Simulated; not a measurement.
## A convergence test on Sb2S3 (Stibnite): k mesh of the density

Aim: see how gap, energy and time of Sb2S3 (Stibnite) follow the k mesh of the density.

Method: DFT, PBE, plane waves, PAW.

## (1) The structure

It takes space group Pnma (No. 62, orthorhombic). The conventional cell has a = 11.311 Å, b = 3.839 Å, c = 11.223 Å, α = 90.00°, β = 90.00°, γ = 90.00°. Nearest to Sb lie 6 S at 2.52 to 3.16 Å. Sb has 5 S at 2.46 to 2.85 Å nearest. Nearest to S lie 3 Sb at 2.52 to 2.68 Å. S has 5 Sb at 2.46 to 3.11 Å nearest. Nearest to S lie 3 Sb at 2.54 to 3.16 Å. Farther neighbours and most contacts between anions are not listed.

The cell and positions come from the Crystallography Open Database and are kept as given unless a step says otherwise. Spin-orbit coupling is left out unless a step names it. The default PAW set here is soft_2. Its files were made with PBE.

## (2) k mesh of the density: 1×2×1

Input file input.yaml:

```yaml
crystal:
  lattice:
    - [11.311, 0.0, 0.0]
    - [0.0, 3.8389, 0.0]
    - [0.0, 0.0, 11.223]
  atoms:
    - { symbol: Sb, position: [0.47061, 0.25, 0.32595] }
    - { symbol: Sb, position: [0.02939, 0.75, 0.82595] }
    - { symbol: Sb, position: [0.97061, 0.25, 0.17405] }
    - { symbol: Sb, position: [0.52939, 0.75, 0.67405] }
    - { symbol: Sb, position: [0.35059, 0.75, 0.03602] }
    - { symbol: Sb, position: [0.14941, 0.25, 0.53602] }
    - { symbol: Sb, position: [0.85059, 0.75, 0.46398] }
    - { symbol: Sb, position: [0.64941, 0.25, 0.96398] }
    - { symbol: S, position: [0.29214, 0.25, 0.19181] }
    - { symbol: S, position: [0.20786, 0.75, 0.69181] }
    - { symbol: S, position: [0.79214, 0.25, 0.30819] }
    - { symbol: S, position: [0.70786, 0.75, 0.80819] }
    - { symbol: S, position: [0.5498, 0.75, 0.123] }
    - { symbol: S, position: [0.9502, 0.25, 0.623] }
    - { symbol: S, position: [0.0498, 0.75, 0.377] }
    - { symbol: S, position: [0.4502, 0.25, 0.877] }
    - { symbol: S, position: [0.3751, 0.75, 0.4389] }
    - { symbol: S, position: [0.1249, 0.25, 0.9389] }
    - { symbol: S, position: [0.8751, 0.75, 0.0611] }
    - { symbol: S, position: [0.6249, 0.25, 0.5611] }
kpoints:
  mp_grid: { grid: [1, 2, 1] }
  band_path:
    path:
      - [0.0, 0.0, 0.0]
      - [0.5, 0.0, 0.0]
      - [0.5, 0.5, 0.0]
      - [0.0, 0.5, 0.0]
      - [0.0, 0.0, 0.5]
      - [0.5, 0.0, 0.5]
      - [0.5, 0.5, 0.5]
      - [0.0, 0.5, 0.5]
      - [0.0, 0.0, 0.45]
    npoints: 1
hamiltonian:
  xc: pbe
scf:
  occupations: { method: fixed }
  n_extra_bands: 10
output:
  eigenvalues: true
```

The run is started by

```sh
> dft run input.yaml --threads 3 --pin off --max-ram 92160MiB --backend cuda --events-out ev --progress --plain --runs-dir out --devices 1 --max-vram 13GiB
```

Numbers of over 12 decimals in the logs are rounded to 6 here.

The log of the run:

```text
scf.n_extra_bands = 10 over 96 filled bands (N_el = 192.0): the run solves 106 bands
GPUs: using 1 of 1 available (devices: 1).
Engine: dft, x86_64-unknown-linux-gnu
Pseudopotentials: kind: paw
Pseudopotential: Sb, paw, valence charge 15, recommended cutoff 420 eV (normal), Sb.paw
Pseudopotential: S, paw, valence charge 6, recommended cutoff 420 eV (normal), S.paw
Functional definition: PBE
  parameter kappa = 0.804
  parameter beta = 0.066725
  exchange = pbe_x(kappa = kappa, mu = beta*pi^2/3)
  correlation = pbe_c(beta = beta)
device memory: the entry about to start is reckoned to put 4.7 GiB on a device that reports 26.8 GiB free (of which the cap on the GPU budget leaves the run 13.0 GiB)
GPU FFT provider: cuFFT
GPU libraries: cuBLAS 13.8.2, cuFFT 12.4.0, cuSOLVER 12.3.4
Crystal: 20 atoms, lattice volume = 487.323 Å³
Basis set: ecut = 420 eV, 9525 PW (Γ)
Bands: 106, of which v1, the nominal top of the filled ones, is band 96 counted from 1 (95 counted from 0)
Symmetry: 8 space group operations
Space group: Pnma (ITA 62), of the structure as read, at distance tolerance 7.9e-5 Å
k-points: 2
Non-local potential: Sb, projectors of the file, l = 0: 2, l = 1: 2, l = 2: 2, l = 3: 2
Non-local potential: S, projectors of the file, l = 0: 2, l = 1: 2, l = 2: 2
PAW form: soft (Blöchl's): semilocal exchange-correlation on the pseudo side does not see the compensation charge
PAW one-centre angular grid: Sb, 590 points (default); XC on 64 Gauss nodes
PAW one-centre angular grid: S, 110 points (default); XC on 64 Gauss nodes
Initial density: superposition of atomic densities (neutral atoms: chi_scale 0, normalization atom), corrected by the library's trained network
Initial wavefunctions: pseudopotential atomic-orbital guess
GPU buffer pool allocated for 172800 grid points (all kernels)
GPU transforms: local potential and band sums: pruned to the plane-wave sphere, on 75×25×75
Functional: x = pbe(κ = 0.804, μ = 0.219515), c = pbe(β = 0.066725)
SCF iter   1: F=—  HF=-62704.031177 eV  |F-HF|=—  |Δ(HF+E_count)|=         —  Δρ=3.94e-3  dr2=1.20e-1  ethr=1.77e-3  ⟨swp⟩=5.0  Hψ=738  notcnv=0  defer=15
preconditioner: auto → Resta (q_TF=auto, 2.336 Å⁻¹)  ε∞=6.3  [insulator: Δε(μ)=1.399 eV  Ē_g=7.743 eV  n_scr=110 (ndim 8)  ℏωp=17.8 eV  f_vac=0.022  ε∞_Penn≈6.3]
SCF iter   2: F=—  HF=-62704.004642 eV  |F-HF|=—  |Δ(HF+E_count)|=   2.65e-2  Δρ=1.87e-3  dr2=2.04e-2  ethr=6.24e-5  ⟨swp⟩=2.0  Hψ=285  notcnv=0  defer=16
SCF iter   3: F=—  HF=-62704.002834 eV  |F-HF|=—  |Δ(HF+E_count)|=   1.81e-3  Δρ=5.27e-4  dr2=1.93e-3  ethr=1.06e-5  ⟨swp⟩=2.0  Hψ=290  notcnv=0  defer=16
SCF iter   4: F=—  HF=-62704.003339 eV  |F-HF|=—  |Δ(HF+E_count)|=   5.04e-4  Δρ=1.60e-4  dr2=1.76e-4  ethr=1.00e-6  ⟨swp⟩=2.0  Hψ=281  notcnv=0  defer=16
SCF iter   5: F=—  HF=-62704.002972 eV  |F-HF|=—  |Δ(HF+E_count)|=   3.67e-4  Δρ=4.86e-5  dr2=2.01e-5  ethr=9.17e-8  ⟨swp⟩=2.0  Hψ=314  notcnv=0  defer=10
SCF iter   6: F=—  HF=-62704.003526 eV  |F-HF|=—  |Δ(HF+E_count)|=   5.54e-4  Δρ=1.56e-5  dr2=2.16e-6  ethr=1.05e-8  ⟨swp⟩=2.0  Hψ=293  notcnv=0  defer=10
SCF iter   7: F=—  HF=-62704.003528 eV  |F-HF|=—  |Δ(HF+E_count)|=   2.79e-6  Δρ=4.57e-6  dr2=1.81e-7  ethr=1.13e-9  ⟨swp⟩=2.0  Hψ=312  notcnv=0  defer=10
SCF iter   8: F=-62704.003529 eV  HF=-62704.003529 eV  |F-HF|=1.03e-8  |Δ(HF+E_count)|=   3.35e-7  Δρ=1.84e-6  dr2=2.67e-8  ethr=5.21e-11  ⟨swp⟩=10.0  Hψ=833  notcnv=0
SCF 1 converged in 8 iterations: F = -62704.003529 eV  dr2 = 2.67e-8
[...]
device memory: the entry about to start is reckoned to put 4.5 GiB on a device that reports 30.0 GiB free (of which the cap on the GPU budget leaves the run 13.0 GiB)
NSCF: frozen V_eff on 9 k-points
SCF converged after 8 iterations
Free energy (F): -62704.003529 eV
Harris-Foulkes:  -62704.003529 eV  (|F-HF|=1.03e-8)
Internal energy: -62704.003529 eV  (E = F + TS)
E sigma→0 (E₀):  -62704.003529 eV
Fermi energy:    7.266010 eV
--- Per-component energies (eV) ---
  E_band       = -1538.918213
  E_kinetic    = 2934.146716
  E_local      = -15927.279507  (includes V_loc(G=0)·N_el)
  E_nonlocal   = 3236.743571
  E_hartree    = 7015.256899
  E_xc         = -2273.810194
  E_vxc        = -1819.211115  (∫ρ·V_xc dr)
  E_paw        = -43795.124926  (= ΣΔE_a)
  E_vpaw       = -3993.824828  (= ΣTr[D̂ρ^β])
  E_aug_tail   = 0.000008  (compensation charges beyond the density's cutoff)
  E_ewald      = -13893.936097
  E_smearing   = -0.000000  (= −TS)
  E_closure    = -0.000000  (closes the sum)
  Σ components = -62704.003529   (vs F -62704.003529, Δ=0.00e0)
--- Band table (eV) ---
  k-point 0: bands = [... 92 lower, 7.0372, 7.0443, 7.0629, 7.2660, 8.6500, 8.8072, 8.8246, 9.0587, ... 6 higher]
  k-point 1: bands = [... 92 lower, 6.6001, 6.6001, 7.0207, 7.0207, 9.4042, 9.4042, 9.4912, 9.4912, ... 6 higher]
```

Run time: 8.1 s. Hardware: 1 × NVIDIA H100 80GB HBM3 (shared by 6 runs) with 3 threads of AMD EPYC 7R13 (Zen 3), shared host; peak memory 0.98 GiB.

This step gave:

```yaml
gap: 1.302 eV
valence_top_at: Γ
conduction_bottom_at: k = (0.000, 0.000, 0.450)
least_direct_gap: 1.384 eV
```

The gap is indirect, with the least direct gap 0.08 eV higher.

## (3) k mesh of the density: 2×4×2

Changes to input.yaml since step 2:

```diff
@@ -27,3 +27,3 @@
 kpoints:
-  mp_grid: { grid: [1, 2, 1] }
+  mp_grid: { grid: [2, 4, 2] }
   band_path:
```

The log of the run:

```text
[...]
GPUs: using 1 of 1 available (devices: 1).
[...]
GPU FFT provider: cuFFT
GPU libraries: cuBLAS 13.8.2, cuFFT 12.4.0, cuSOLVER 12.3.4
Crystal: 20 atoms, lattice volume = 487.323 Å³
Basis set: ecut = 420 eV, 9525 PW (Γ)
Bands: 106, of which v1, the nominal top of the filled ones, is band 96 counted from 1 (95 counted from 0)
[... 1 set-up line as in the run before ...]
[...]
k-points: 12 of 16
[...]
--- Band table (eV; the first three rows and the last of 12) ---
  k-point 0: bands = [... 92 lower, 7.0073, 7.0150, 7.0325, 7.2309, 8.6398, 8.7838, 8.8051, 9.0274, ... 6 higher]
  k-point 1: bands = [... 92 lower, 7.0186, 7.0186, 7.1393, 7.1393, 8.5410, 8.5410, 9.3394, 9.3394, ... 6 higher]
  k-point 2: bands = [... 92 lower, 6.6262, 6.7758, 6.8033, 6.9291, 8.8051, 9.3226, 9.5643, 9.7697, ... 6 higher]
  k-point 11: bands = [... 92 lower, 6.4278, 6.4278, 6.4278, 6.4278, 9.3136, 9.3136, 9.3136, 9.3136, ... 6 higher]
[key lines of the parts left out:]
SCF converged after 7 iterations
Free energy (F): -62705.720585 eV
Fermi energy:    7.230881 eV
```

The job ended after 8 s (1 × NVIDIA H100 80GB HBM3 (shared by 6 runs) with 3 threads; peak memory 0.99 GiB).

This step gave:

| Item | Value |
| --- | --- |
| gap | 1.308 eV |
| valence top at | Γ |
| conduction bottom at | k = (0.000, 0.000, 0.450) |
| least direct gap | 1.396 eV |

The gap is 1.308 eV, +0.006 eV from the run before at this level.

## (4) k mesh of the density: 2×6×2 (the default)

input.yaml, the sections that differ from step 3:

```yaml
kpoints:
  mp_grid: { grid: [2, 6, 2] }
  band_path:
    path:
      - [[0.0, 0.0, 0.0], [0.5, 0.0, 0.0], [0.5, 0.5, 0.0], [0.0, 0.5, 0.0], [0.0, 0.0, 0.0], [0.0, 0.0, 0.5], [0.5, 0.0, 0.5], [0.5, 0.5, 0.5], [0.0, 0.5, 0.5], [0.0, 0.0, 0.5]]
      - [[0.5, 0.0, 0.0], [0.5, 0.0, 0.5]]
      - [[0.0, 0.5, 0.0], [0.0, 0.5, 0.5]]
      - [[0.5, 0.5, 0.0], [0.5, 0.5, 0.5]]
    npoints: 10
scf:
  occupations: { method: fermi_dirac, width: 0.02 }
  n_extra_bands: 10
output:
  eigenvalues: true
  write_density: true
  write_potential: true
  elf: true
  volumetric_format: npy
# crystal, hamiltonian: as in step 3
```

The log of the run:

```text
[...]
GPUs: using 1 of 1 available (devices: 1).
[...]
GPU FFT provider: cuFFT
GPU libraries: cuBLAS 13.8.2, cuFFT 12.4.0, cuSOLVER 12.3.4
Crystal: 20 atoms, lattice volume = 487.323 Å³
Basis set: ecut = 420 eV, 9525 PW (Γ)
Bands: 106, of which v1, the nominal top of the filled ones, is band 96 counted from 1 (95 counted from 0)
[... 1 set-up line as in the run before ...]
[...]
k-points: 16 of 24
[...]
--- Band table (eV; the first three rows and the last of 16) ---
  k-point 0: bands = [... 92 lower, 7.0094, 7.0163, 7.0349, 7.2318, 8.6412, 8.7811, 8.8044, 9.0244, ... 6 higher]
  k-point 1: bands = [... 92 lower, 7.0203, 7.0203, 7.1412, 7.1412, 8.5375, 8.5375, 9.3415, 9.3415, ... 6 higher]
  k-point 2: bands = [... 92 lower, 6.8399, 6.9350, 6.9370, 7.0574, 9.0044, 9.0339, 9.3422, 9.5558, ... 6 higher]
  k-point 15: bands = [... 92 lower, 6.4296, 6.4296, 6.4296, 6.4296, 9.3134, 9.3134, 9.3134, 9.3134, ... 6 higher]
[key lines of the parts left out:]
SCF converged after 8 iterations
Free energy (F): -62705.681129 eV
Fermi energy:    7.878736 eV
```

The job ended after 17 s (1 × NVIDIA H100 80GB HBM3 (shared by 6 runs) with 3 threads; peak memory 1.3 GiB).

Numbers from this step:

| Item | Value |
| --- | --- |
| gap | 1.304 eV |
| valence top at | Γ |
| conduction bottom at | k = (0.000, 0.000, 0.450) |
| least direct gap | 1.391 eV |

The gap is 1.304 eV, −0.004 eV from the run before at this level.

## (5) k mesh of the density: 4×10×4

Changes to input.yaml since step 4:

```diff
@@ -27,10 +27,15 @@
 kpoints:
-  mp_grid: { grid: [2, 6, 2] }
+  mp_grid: { grid: [4, 10, 4] }
   band_path:
     path:
-      - [[0.0, 0.0, 0.0], [0.5, 0.0, 0.0], [0.5, 0.5, 0.0], [0.0, 0.5, 0.0], [0.0, 0.0, 0.0], [0.0, 0.0, 0.5], [0.5, 0.0, 0.5], [0.5, 0.5, 0.5], [0.0, 0.5, 0.5], [0.0, 0.0, 0.5]]
-      - [[0.5, 0.0, 0.0], [0.5, 0.0, 0.5]]
-      - [[0.0, 0.5, 0.0], [0.0, 0.5, 0.5]]
-      - [[0.5, 0.5, 0.0], [0.5, 0.5, 0.5]]
-    npoints: 10
+      - [0.0, 0.0, 0.0]
+      - [0.5, 0.0, 0.0]
+      - [0.5, 0.5, 0.0]
+      - [0.0, 0.5, 0.0]
+      - [0.0, 0.0, 0.5]
+      - [0.5, 0.0, 0.5]
+      - [0.5, 0.5, 0.5]
+      - [0.0, 0.5, 0.5]
+      - [0.0, 0.0, 0.45]
+    npoints: 1
 hamiltonian:
@@ -38,3 +43,3 @@
 scf:
-  occupations: { method: fermi_dirac, width: 0.02 }
+  occupations: { method: fixed }
   n_extra_bands: 10
```

The log of the run:

```text
[...]
GPUs: using 1 of 1 available (devices: 1).
[...]
GPU FFT provider: cuFFT
GPU libraries: cuBLAS 13.8.2, cuFFT 12.4.0, cuSOLVER 12.3.4
Crystal: 20 atoms, lattice volume = 487.323 Å³
Basis set: ecut = 420 eV, 9525 PW (Γ)
Bands: 106, of which v1, the nominal top of the filled ones, is band 96 counted from 1 (95 counted from 0)
[... 1 set-up line as in the run before ...]
[...]
k-points: 54 of 160
[...]
--- Band table (eV; the first three rows and the last of 54) ---
  k-point 0: bands = [... 92 lower, 7.0098, 7.0168, 7.0352, 7.2323, 8.6411, 8.7812, 8.8044, 9.0244, ... 6 higher]
  k-point 1: bands = [... 92 lower, 6.9783, 7.0628, 7.1114, 7.1557, 8.5666, 8.6101, 9.0314, 9.2929, ... 6 higher]
  k-point 2: bands = [... 92 lower, 7.0206, 7.0206, 7.1418, 7.1418, 8.5375, 8.5375, 9.3413, 9.3413, ... 6 higher]
  k-point 53: bands = [... 92 lower, 6.4291, 6.4291, 6.4291, 6.4291, 9.3137, 9.3137, 9.3137, 9.3137, ... 6 higher]
[key lines of the parts left out:]
SCF converged after 7 iterations
Free energy (F): -62705.680929 eV
Fermi energy:    7.232330 eV
```

The job ended after 15 s (1 × NVIDIA H100 80GB HBM3 (shared by 6 runs) with 3 threads; peak memory 1.8 GiB).

Numbers from this step:

- gap: 1.304 eV
- valence top at: Γ
- conduction bottom at: k = (0.000, 0.000, 0.450)
- least direct gap: 1.391 eV

The gap is 1.304 eV, as in the run before at this level.

## (6) The series

Differences are against the last row; a negative gap means that bands overlap, and a run with a band path holds that path's time. Times are wall times on 1 × NVIDIA H100 80GB HBM3 (shared by 6 runs) with 3 threads of AMD EPYC 7R13 (Zen 3), shared host, good to a factor of about two.

| k mesh of the density | gap (eV) | direct gap (eV) | gap error (eV) | energy error (meV/atom) | irreducible k | time |
| --- | --- | --- | --- | --- | --- | --- |
| 1×2×1 | 1.302 | 1.384 | −0.002 | +83.9 | 2 | 8.1 s |
| 2×4×2 | 1.308 | 1.396 | +0.005 | −2.0 | 12 | 8 s |
| 2×6×2 | 1.304 | 1.391 | +0.0005 | +0.0 | 16 | 17 s |
| 4×10×4 | 1.304 | 1.391 | +0.000 | +0.0 | 54 | 15 s |

## (7) Results

```yaml
1x2x1: 1.302 eV
2x4x2: 1.308 eV
2x6x2: 1.304 eV
4x10x4: 1.304 eV
```

What this shows: The gap holds to 0.02 eV from 1×2×1 on, the cheapest setting tried. At 1×2×1 the gap is off by −0.002 eV and the energy by +84 meV/atom. The gap is read over the mesh and added points near the edges, so meshes differ mainly through the density and, for a hybrid, the exchange operator.

[Paths, hosts, dates, memory and timing lines, banners, echoed tables and standing remarks are left out of the program output.]

[Logs are printed without paths, hosts, clocks, repeated set-up lines and the standing remarks that a program may print on its own settings, such as how far it seeks lower states.]

[Runs of the session that timed out or met a known fault of the program may be left out.]

[Cells called generated may have been cut or substituted from an entry of the Crystallography Open Database or the Materials Project.]

[Hosts, paths, dates, database ids (printed as entryN), source tags and the programs' standing remarks are cut or masked in the printed files.]
